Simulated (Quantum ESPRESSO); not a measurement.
## Energy-loss spectra of CsI at finite momentum

What would EELS show for CsI at finite q?

Method: DFT, PBE, plane waves with norm-conserving potentials (PseudoDojo), scalar-relativistic, Liouville-Lanczos linear response at finite momentum transfer, in Quantum ESPRESSO 7.5.

## 1. Starting point

The structure is cubic, space group Pm-3m (No. 221). The conventional cell has a = 4.567 Å, b = 4.567 Å, c = 4.567 Å, α = 90.00°, β = 90.00°, γ = 90.00°. Nearest to Cs lie 8 I at 3.95 Å. Nearest to I lie 8 Cs at 3.95 Å. Farther neighbours and most contacts between anions are not listed.

## 2. Ground state

The self-consistent density comes first; it also tells whether there is a gap, which decides the occupations and the need for a Drude term.

This step: DFT, PBE, plane waves with norm-conserving potentials (PseudoDojo), scalar-relativistic, ground state (Quantum ESPRESSO 7.5).

The input, scf.in:

```
&control
  calculation = 'scf'
  prefix = 'x'
  outdir = './tmp'
  pseudo_dir = './'
  verbosity = 'high'
/
&system
  ibrav = 0
  nat = 2
  ntyp = 2
  ecutwfc = 70
  occupations = 'smearing'
  smearing = 'fd'
  degauss = 0.003675
  nbnd = 12
/
&electrons
  conv_thr = 1e-09
  electron_maxstep = 100
/
ATOMIC_SPECIES
  Cs 1.0 Cs.upf
  I 1.0 I.upf
CELL_PARAMETERS angstrom
  4.566700000000 0.000000000000 0.000000000000
  0.000000000000 4.566700000000 0.000000000000
  0.000000000000 0.000000000000 4.566700000000
ATOMIC_POSITIONS crystal
  Cs 0.000000000000 0.000000000000 0.000000000000
  I 0.500000000000 0.500000000000 0.500000000000
K_POINTS automatic
  5 5 5 0 0 0
```

Command:

```
> mpirun -n 4 pw.x -nk 4 -in scf.in
```

Output:

```text
for quantum simulation of materials; please cite

     using ibrav=0 with symmetry is DISCOURAGED, use correct ibrav instead

     G-vector sticks info
     --------------------
     sticks:   dense  smooth     PW     G-vecs:    dense   smooth      PW
     Sum        1649    1649    473                50733    50733    7521

     Using Slab Decomposition

     bravais-lattice index     =            0
     lattice parameter (alat)  =       8.6298  a.u.
[...]
hartree contribution      =       8.09237004 Ry
     xc contribution           =     -21.80724370 Ry
     ewald contribution        =     -54.44992180 Ry

     convergence has been achieved in   7 iterations

     XML data file, charge density, pseudopotentials, collected wavefunctions

                                        0.00s GPU  (     139 calls)

=------------------------------------------------------------------------------=
   JOB DONE.
=------------------------------------------------------------------------------=
[key lines of the parts left out:]
!    total energy              =     -72.85347520 Ry
the Fermi energy is     5.9692 ev
```

Wall time 3.7 s (4 MPI ranks of Arm Neoverse V2, shared host); peak memory 0.08 GiB; 15 s of CPU time.

This step gave:

```
total energy           : -72.85 Ry
gap on the k-mesh      : 3.929 eV
direct gap on the mesh : 3.970 eV
```

There is a gap, 3.93 eV on this mesh (points off the mesh can give less).

## 3. Ground state with the final occupations

The ground state once more, with the occupations that the first run showed to fit.

scf.in, as its differences from that of step 2:

```diff
@@ -12,6 +12,3 @@
   ecutwfc = 70
-  occupations = 'smearing'
-  smearing = 'fd'
-  degauss = 0.003675
-  nbnd = 12
+  occupations = 'fixed'
 /
```

Command:

```
> mpirun -n 4 pw.x -nk 4 -in scf.in
```

Output:

```text
[banner, memory and clock lines left out]

     using ibrav=0 with symmetry is DISCOURAGED, use correct ibrav instead

     G-vector sticks info

     bravais-lattice index     =            0
     lattice parameter (alat)  =       8.6298  a.u.
     unit-cell volume          =     642.6937 (a.u.)^3
     number of atoms/cell      =            2
     number of atomic types    =            2
     number of electrons       =        16.00
     number of Kohn-Sham states=            8
[...]
!    total energy              =     -72.85347520 Ry
     estimated scf accuracy    <          3.5E-10 Ry

     The total energy is the sum of the following terms:
     one-electron contribution =      -4.68867619 Ry
     hartree contribution      =       8.09235560 Ry
     xc contribution           =     -21.80723281 Ry
     ewald contribution        =     -54.44992180 Ry

     convergence has been achieved in   9 iterations

     XML data file, charge density, pseudopotentials, collected wavefunctions

                                        0.00s GPU  (     160 calls)
```

Run time: 3.9 s. Hardware: 4 MPI ranks; peak memory 0.09 GiB; 15 s of CPU time.

## 4. Loss function, TDDFT

The inverse dielectric function at finite momentum is what electrons and inelastic X-rays measure.

This step: DFT, PBE, plane waves with norm-conserving potentials (PseudoDojo), scalar-relativistic, Liouville-Lanczos linear response at finite momentum transfer (Quantum ESPRESSO 7.5).

The input, eels.in:

```
&lr_input
  prefix = 'x'
  outdir = './tmp'
  restart = .false.
/
&lr_control
  calculator = 'lanczos'
  itermax = 300
  q1 = 0.21804
  q2 = 0.0
  q3 = 0.0
  approximation = 'TDDFT'
  pseudo_hermitian = .true.
/
```

The input, spectrum.in:

```
&lr_input
  prefix = 'x'
  outdir = './tmp'
  eels = .true.
  itermax0 = 300
  itermax = 20000
  extrapolation = 'osc'
  epsil = 0.02205
  units = 1
  start = 0.0
  end = 40
  increment = 0.08
/
```

Command:

```
> mpirun -n 4 turbo_eels.x -nk 4 -in eels.in
> turbo_spectrum.x -in spectrum.in
```

Output:

```text
[banner, memory and clock lines left out]

     IMPORTANT: XC functional enforced from input :
     Exchange-correlation= PBE
                           (   1   4   3   4   0   0   0)
     Any further DFT definition will be discarded

     G-vector sticks info

     I. Timrov, N. Vast, R. Gebauer, and S. Baroni,
     Electron energy loss and inelastic x-ray scattering cross sections
     from time-dependent density-functional perturbation theory
     Phys. Rev. B 88, 064301 (2013); ibid. 91, 139901 (2015).

     I. Timrov, N. Vast, R. Gebauer, and S. Baroni,
     to time-dependent density-functional perturbation theory
     Comp. Phys. Commun. 196, 460 (2015).

     O. Motornyi, N. Vast, I. Timrov, O. Baseggio, S. Baroni, and A. Dal Corso
     Electron energy loss spectroscopy of bulk gold with ultrasoft
     pseudopotentials and the Liouville-Lanczos method
     Phys. Rev. B  102, 035156 (2020).

     Using the TDDFT approximation

     Transferred momentum: q = (   0.21804   0.00000   0.00000  ) in units 2*pi/a

     G-vector sticks info

     bravais-lattice index     =            0
     lattice parameter (alat)  =       8.6298  a.u.
     unit-cell volume          =     642.6937 (a.u.)^3
     number of atoms/cell      =            2
     number of atomic types    =            2
     number of electrons       =        16.00
     number of Kohn-Sham states=            8
     kinetic-energy cutoff     =      70.0000  Ry
     charge density cutoff     =     280.0000  Ry
     Exchange-correlation= PBE
                           (   1   4   3   4   0   0   0)

     celldm(1)=   8.629812  celldm(2)=   0.000000  celldm(3)=   0.000000
     celldm(4)=   0.000000  celldm(5)=   0.000000  celldm(6)=   0.000000

     crystal axes: (cart. coord. in units of alat)
               a(1) = (   1.000000   0.000000   0.000000 )
               a(2) = (   0.000000   1.000000   0.000000 )
               a(3) = (   0.000000   0.000000   1.000000 )

     reciprocal axes: (cart. coord. in units 2 pi/alat)
               b(1) = (  1.000000  0.000000  0.000000 )
               b(2) = (  0.000000  1.000000  0.000000 )
               b(3) = (  0.000000  0.000000  1.000000 )

     ./Cs.upf
     Pseudo is Norm-conserving + core correction, Zval =  9.0
     Generated using ONCVPSP code by D. R. Hamann
     Using radial grid of 2414 points,  8 beta functions with:
                l(1) =   0
                l(2) =   0
                l(3) =   1
                l(4) =   1
                l(5) =   2
                l(6) =   2
                l(7) =   3
                l(8) =   3

     ./I.upf
     Pseudo is Norm-conserving + core correction, Zval =  7.0
     Generated using ONCVPSP code by D. R. Hamann
     Using radial grid of 1196 points,  6 beta functions with:
                l(1) =   0
                l(2) =   0
                l(3) =   1
                l(4) =   1
                l(5) =   2
                l(6) =   2

     atomic species   valence    mass     pseudopotential
     Cs                9.00     1.00000     Cs( 1.00)
     I                 7.00     1.00000     I ( 1.00)

     48 Sym. Ops., with inversion, found

   Cartesian axes

     site n.     atom                  positions (alat units)
         1        Cs     tau(   1) = (   0.0000000   0.0000000   0.0000000  )
         2        I      tau(   2) = (   0.5000000   0.5000000   0.5000000  )

     number of k points=    60
                       cart. coord. in units 2pi/alat
        k(    1) = (   0.0000000   0.0000000   0.0000000), wk =   0.0160000
        k(    2) = (   0.2180400   0.0000000   0.0000000), wk =   0.0000000
        k(    3) = (   0.0000000   0.0000000   0.2000000), wk =   0.0640000
        k(    4) = (   0.2180400   0.0000000   0.2000000), wk =   0.0000000
        k(    5) = (   0.0000000   0.0000000   0.4000000), wk =   0.0640000
        k(    6) = (   0.2180400   0.0000000   0.4000000), wk =   0.0000000
        k(    7) = (   0.0000000   0.2000000   0.2000000), wk =   0.0640000
        k(    8) = (   0.2180400   0.2000000   0.2000000), wk =   0.0000000
        k(    9) = (   0.0000000   0.2000000   0.4000000), wk =   0.1280000
        k(   10) = (   0.2180400   0.2000000   0.4000000), wk =   0.0000000
        k(   11) = (   0.0000000   0.4000000   0.4000000), wk =   0.0640000
        k(   12) = (   0.2180400   0.4000000   0.4000000), wk =   0.0000000
        k(   13) = (   0.2000000   0.2000000   0.2000000), wk =   0.0640000
        k(   14) = (   0.4180400   0.2000000   0.2000000), wk =   0.0000000
        k(   15) = (   0.2000000   0.2000000   0.4000000), wk =   0.1280000
        k(   16) = (   0.4180400   0.2000000   0.4000000), wk =   0.0000000
[...]
Dense  grid:    50733 G-vectors     FFT dimensions: (  45,  45,  45)

     The potential is recalculated from file :

     Starting wfcs are    9 atomic wfcs

     Band Structure Calculation
     Davidson diagonalization with overlap

     ethr =  1.00E-11,  avg # of iterations = 18.8

     End of band structure calculation

          k = 0.0000 0.0000 0.0000 (  6403 PWs)   bands (ev):

   -17.2292  -7.5030  -3.9268  -3.9268  -3.9268   3.0659   3.0659   3.0659

          k = 0.2180 0.0000 0.0000 (  6367 PWs)   bands (ev):

   -17.2193  -7.5070  -3.9886  -3.9017  -3.9017   2.3615   3.0073   3.0073

          k = 0.0000 0.0000 0.2000 (  6375 PWs)   bands (ev):

   -17.2207  -7.5063  -3.9808  -3.9051  -3.9051   2.4445   3.0154   3.0154

          k = 0.2180 0.0000 0.2000 (  6364 PWs)   bands (ev):

   -17.2112  -7.4855  -4.0664  -3.9326  -3.8831   2.3114   2.7036   3.0083

          k = 0.0000 0.0000 0.4000 (  6383 PWs)   bands (ev):

   -17.2069  -7.5150  -4.0519  -3.8694  -3.8694   1.7069   2.9305   2.9305

          k = 0.2180 0.0000 0.4000 (  6363 PWs)   bands (ev):

   -17.1979  -7.4525  -4.1439  -4.0210  -3.8528   1.9425   2.6276   3.0061

          k = 0.0000 0.2000 0.2000 (  6350 PWs)   bands (ev):

   -17.2125  -7.4883  -4.0565  -3.9274  -3.8862   2.3463   2.7230   3.0095

          k = 0.2180 0.2000 0.2000 (  6375 PWs)   bands (ev):

   -17.2033  -7.4545  -4.0433  -4.0248  -3.9256   2.4311   2.6227   2.6302

          k = 0.0000 0.2000 0.4000 (  6358 PWs)   bands (ev):

   -17.1992  -7.4612  -4.1310  -4.0010  -3.8550   1.9106   2.6650   2.9955

          k = 0.2180 0.2000 0.4000 (  6365 PWs)   bands (ev):

   -17.1904  -7.4045  -4.1601  -4.0155  -3.9869   2.0455   2.4803   2.7574

          k = 0.0000 0.4000 0.4000 (  6346 PWs)   bands (ev):

   -17.1866  -7.3690  -4.2571  -4.2063  -3.8315   2.2155   2.3480   3.1073

          k = 0.2180 0.4000 0.4000 (  6348 PWs)   bands (ev):

   -17.1781  -7.3228  -4.2150  -4.1888  -3.9833   2.1270   2.1800   2.5843

[...]
8 Sym.Ops. (no q -> -q+G )

                                    s                        frac. trans.

      isym =  1     identity

 cryst.   s( 1) = (     1          0          0      )
                  (     0          1          0      )
                  (     0          0          1      )

 cart.    s( 1) = (  1.0000000  0.0000000  0.0000000 )
                  (  0.0000000  1.0000000  0.0000000 )
                  (  0.0000000  0.0000000  1.0000000 )

 cryst.   s( 2) = (     1          0          0      )
                  (     0         -1          0      )
                  (     0          0         -1      )

 cart.    s( 2) = (  1.0000000  0.0000000  0.0000000 )
                  (  0.0000000 -1.0000000  0.0000000 )
                  (  0.0000000  0.0000000 -1.0000000 )

 cryst.   s( 3) = (     1          0          0      )
                  (     0          0         -1      )
                  (     0          1          0      )

 cart.    s( 3) = (  1.0000000  0.0000000  0.0000000 )
                  (  0.0000000  0.0000000  1.0000000 )
                  (  0.0000000 -1.0000000  0.0000000 )

 cryst.   s( 4) = (     1          0          0      )
                  (     0          0          1      )
                  (     0         -1          0      )

 cart.    s( 4) = (  1.0000000  0.0000000  0.0000000 )
                  (  0.0000000  0.0000000 -1.0000000 )
                  (  0.0000000  1.0000000  0.0000000 )

 cryst.   s( 5) = (     1          0          0      )
[...]
cart.    s( 5) = (  1.0000000  0.0000000  0.0000000 )
[...]
cryst.   s( 6) = (     1          0          0      )
[...]
cart.    s( 6) = (  1.0000000  0.0000000  0.0000000 )
[...]
cryst.   s( 7) = (     1          0          0      )
                  (     0          0         -1      )
                  (     0         -1          0      )

 cart.    s( 7) = (  1.0000000  0.0000000  0.0000000 )
                  (  0.0000000  0.0000000 -1.0000000 )
                  (  0.0000000 -1.0000000  0.0000000 )

 cryst.   s( 8) = (     1          0          0      )
                  (     0          0          1      )
                  (     0          1          0      )

 cart.    s( 8) = (  1.0000000  0.0000000  0.0000000 )
                  (  0.0000000  0.0000000  1.0000000 )
                  (  0.0000000  1.0000000  0.0000000 )

     G cutoff =  528.2032  (  50733 G-vectors)     FFT grid: ( 45, 45, 45)
     number of k points=    60
                       cart. coord. in units 2pi/a_0
[...]
k(   53) = (   0.4000000  -0.4000000   0.2000000), wk =   0.1280000
        k(   54) = (   0.6180400  -0.4000000   0.2000000), wk =   0.0000000
        k(   55) = (  -0.4000000  -0.4000000  -0.2000000), wk =   0.1280000
        k(   56) = (  -0.1819600  -0.4000000  -0.2000000), wk =   0.0000000
        k(   57) = (  -0.2000000   0.4000000   0.4000000), wk =   0.0640000
        k(   58) = (   0.0180400   0.4000000   0.4000000), wk =   0.0000000
        k(   59) = (  -0.4000000  -0.4000000  -0.4000000), wk =   0.0640000
        k(   60) = (  -0.1819600  -0.4000000  -0.4000000), wk =   0.0000000

     ./Cs.upf
     Pseudo is Norm-conserving + core correction, Zval =  9.0
     Generated using ONCVPSP code by D. R. Hamann
     Using radial grid of 2414 points,  8 beta functions with:
                l(1) =   0
                l(2) =   0
[...]
l(7) =   3
                l(8) =   3

     ./I.upf
     Pseudo is Norm-conserving + core correction, Zval =  7.0
     Generated using ONCVPSP code by D. R. Hamann
     Using radial grid of 1196 points,  6 beta functions with:
                l(1) =   0
                l(2) =   0
                l(3) =   1
                l(4) =   1
                l(5) =   2
                l(6) =   2

     LANCZOS LINEAR-RESPONSE SPECTRUM CALCULATION

     Using the pseudo-Hermitian Lanczos algorithm

     Number of Lanczos iterations =    300

     Lanczos iteration:      1
     alpha(00000001)=  0.000000
     beta (00000001)=  0.482507
     gamma(00000001)=  0.482507
     z1=       1  0.000000000000000E+00  0.000000000000000E+00

     Lanczos iteration:      2
     alpha(00000002)=  0.000000
     beta (00000002)=  3.486667
     gamma(00000002)=  3.486667
     z1=       1  0.138386339901730E+00  0.591979639449362E-17

     Lanczos iteration:      3
     alpha(00000003)=  0.000000
     beta (00000003)= 20.010615
     gamma(00000003)= 20.010615
     z1=       1  0.000000000000000E+00  0.000000000000000E+00

     Lanczos iteration:      4
     alpha(00000004)=  0.000000
     beta (00000004)= 37.267888
     gamma(00000004)= 37.267888
     z1=       1 -0.743051446819563E-01 -0.382214738281649E-17

     Lanczos iteration:      5
     alpha(00000005)=  0.000000
     beta (00000005)= 38.357343
     gamma(00000005)= 38.357343
     z1=       1  0.000000000000000E+00  0.000000000000000E+00

     Lanczos iteration:      6
     alpha(00000006)=  0.000000
     beta (00000006)= 32.721539
     gamma(00000006)= 32.721539
     z1=       1  0.871031118478975E-01  0.487269078602689E-17

     Lanczos iteration:      7
     alpha(00000007)=  0.000000
     beta (00000007)= 38.274856
     gamma(00000007)= 38.274856
     z1=       1  0.000000000000000E+00  0.000000000000000E+00

     Lanczos iteration:      8
     alpha(00000008)=  0.000000
     beta (00000008)= 35.395620
     gamma(00000008)= 35.395620
     z1=       1 -0.941884652063162E-01 -0.442804457858509E-17

     Lanczos iteration:      9
     alpha(00000009)=  0.000000
     beta (00000009)= 31.811928
     gamma(00000009)= 31.811928
     z1=       1  0.000000000000000E+00  0.000000000000000E+00

     Lanczos iteration:     10
     alpha(00000010)=  0.000000
     beta (00000010)= 37.684982
     gamma(00000010)= 37.684982
     z1=       1  0.795095689817695E-01  0.378120211886577E-17

[... 280 further cycles ...]
     Lanczos iteration:    291
     alpha(00000291)=  0.000000
     beta (00000291)= 35.532818
     gamma(00000291)= 35.532818
     z1=       1  0.000000000000000E+00  0.000000000000000E+00

     Lanczos iteration:    292
     alpha(00000292)=  0.000000
     beta (00000292)= 35.694923
     gamma(00000292)= 35.694923
     z1=       1 -0.625213211283544E-02  0.125944758698358E-15

     Lanczos iteration:    293
     alpha(00000293)=  0.000000
     beta (00000293)= 35.564271
     gamma(00000293)= 35.564271
     z1=       1  0.000000000000000E+00  0.000000000000000E+00

     Lanczos iteration:    294
     alpha(00000294)=  0.000000
     beta (00000294)= 35.532105
     gamma(00000294)= 35.532105
     z1=       1  0.625779192182923E-02 -0.122364608542465E-15

     Lanczos iteration:    295
     alpha(00000295)=  0.000000
     beta (00000295)= 35.506729
     gamma(00000295)= 35.506729
     z1=       1  0.000000000000000E+00  0.000000000000000E+00

     Lanczos iteration:    296
     alpha(00000296)=  0.000000
     beta (00000296)= 35.682114
     gamma(00000296)= 35.682114
     z1=       1 -0.622703350649029E-02  0.116436966441294E-15

     Lanczos iteration:    297
     alpha(00000297)=  0.000000
     beta (00000297)= 35.594489
     gamma(00000297)= 35.594489
     z1=       1  0.000000000000000E+00  0.000000000000000E+00

     Lanczos iteration:    298
     alpha(00000298)=  0.000000
     beta (00000298)= 35.876853
     gamma(00000298)= 35.876853
     z1=       1  0.617802452222416E-02 -0.109996520032611E-15

     Lanczos iteration:    299
     alpha(00000299)=  0.000000
     beta (00000299)= 35.242736
     gamma(00000299)= 35.242736
     z1=       1  0.000000000000000E+00  0.000000000000000E+00

     Lanczos iteration:    300
     alpha(00000300)=  0.000000
     beta (00000300)= 35.812649
     gamma(00000300)= 35.812649
     z1=       1 -0.607970903170137E-02  0.102797302577152E-15
     End of Lanczos iterations

     Finished linear response calculation...

                                        0.00s GPU  (     150 calls)
                                        0.00s GPU  (    1200 calls)

     US routines

     EELS routines
                                        0.00s GPU  (     150 calls)
```

Run time: 81 s. Hardware: 4 MPI ranks; peak memory 0.16 GiB.

Read-outs, printed or worked out from the files:

| Property | Result |
| --- | --- |
| f-sum rule violated by | 2.05 % |
| centre of weight of the strongest loss peak in the window | 20.14 eV |

[end of part 1 of 2]

[Machine, clock, banner and «Message from routine» lines are left out of the logs.]

[Logs are printed without paths, hosts, clocks, repeated set-up lines and the standing remarks that a program may print on its own settings, such as how far it seeks lower states.]

[Hosts, paths, dates, database ids (printed as entryN), source tags and the programs' standing remarks are cut or masked in the printed files.]
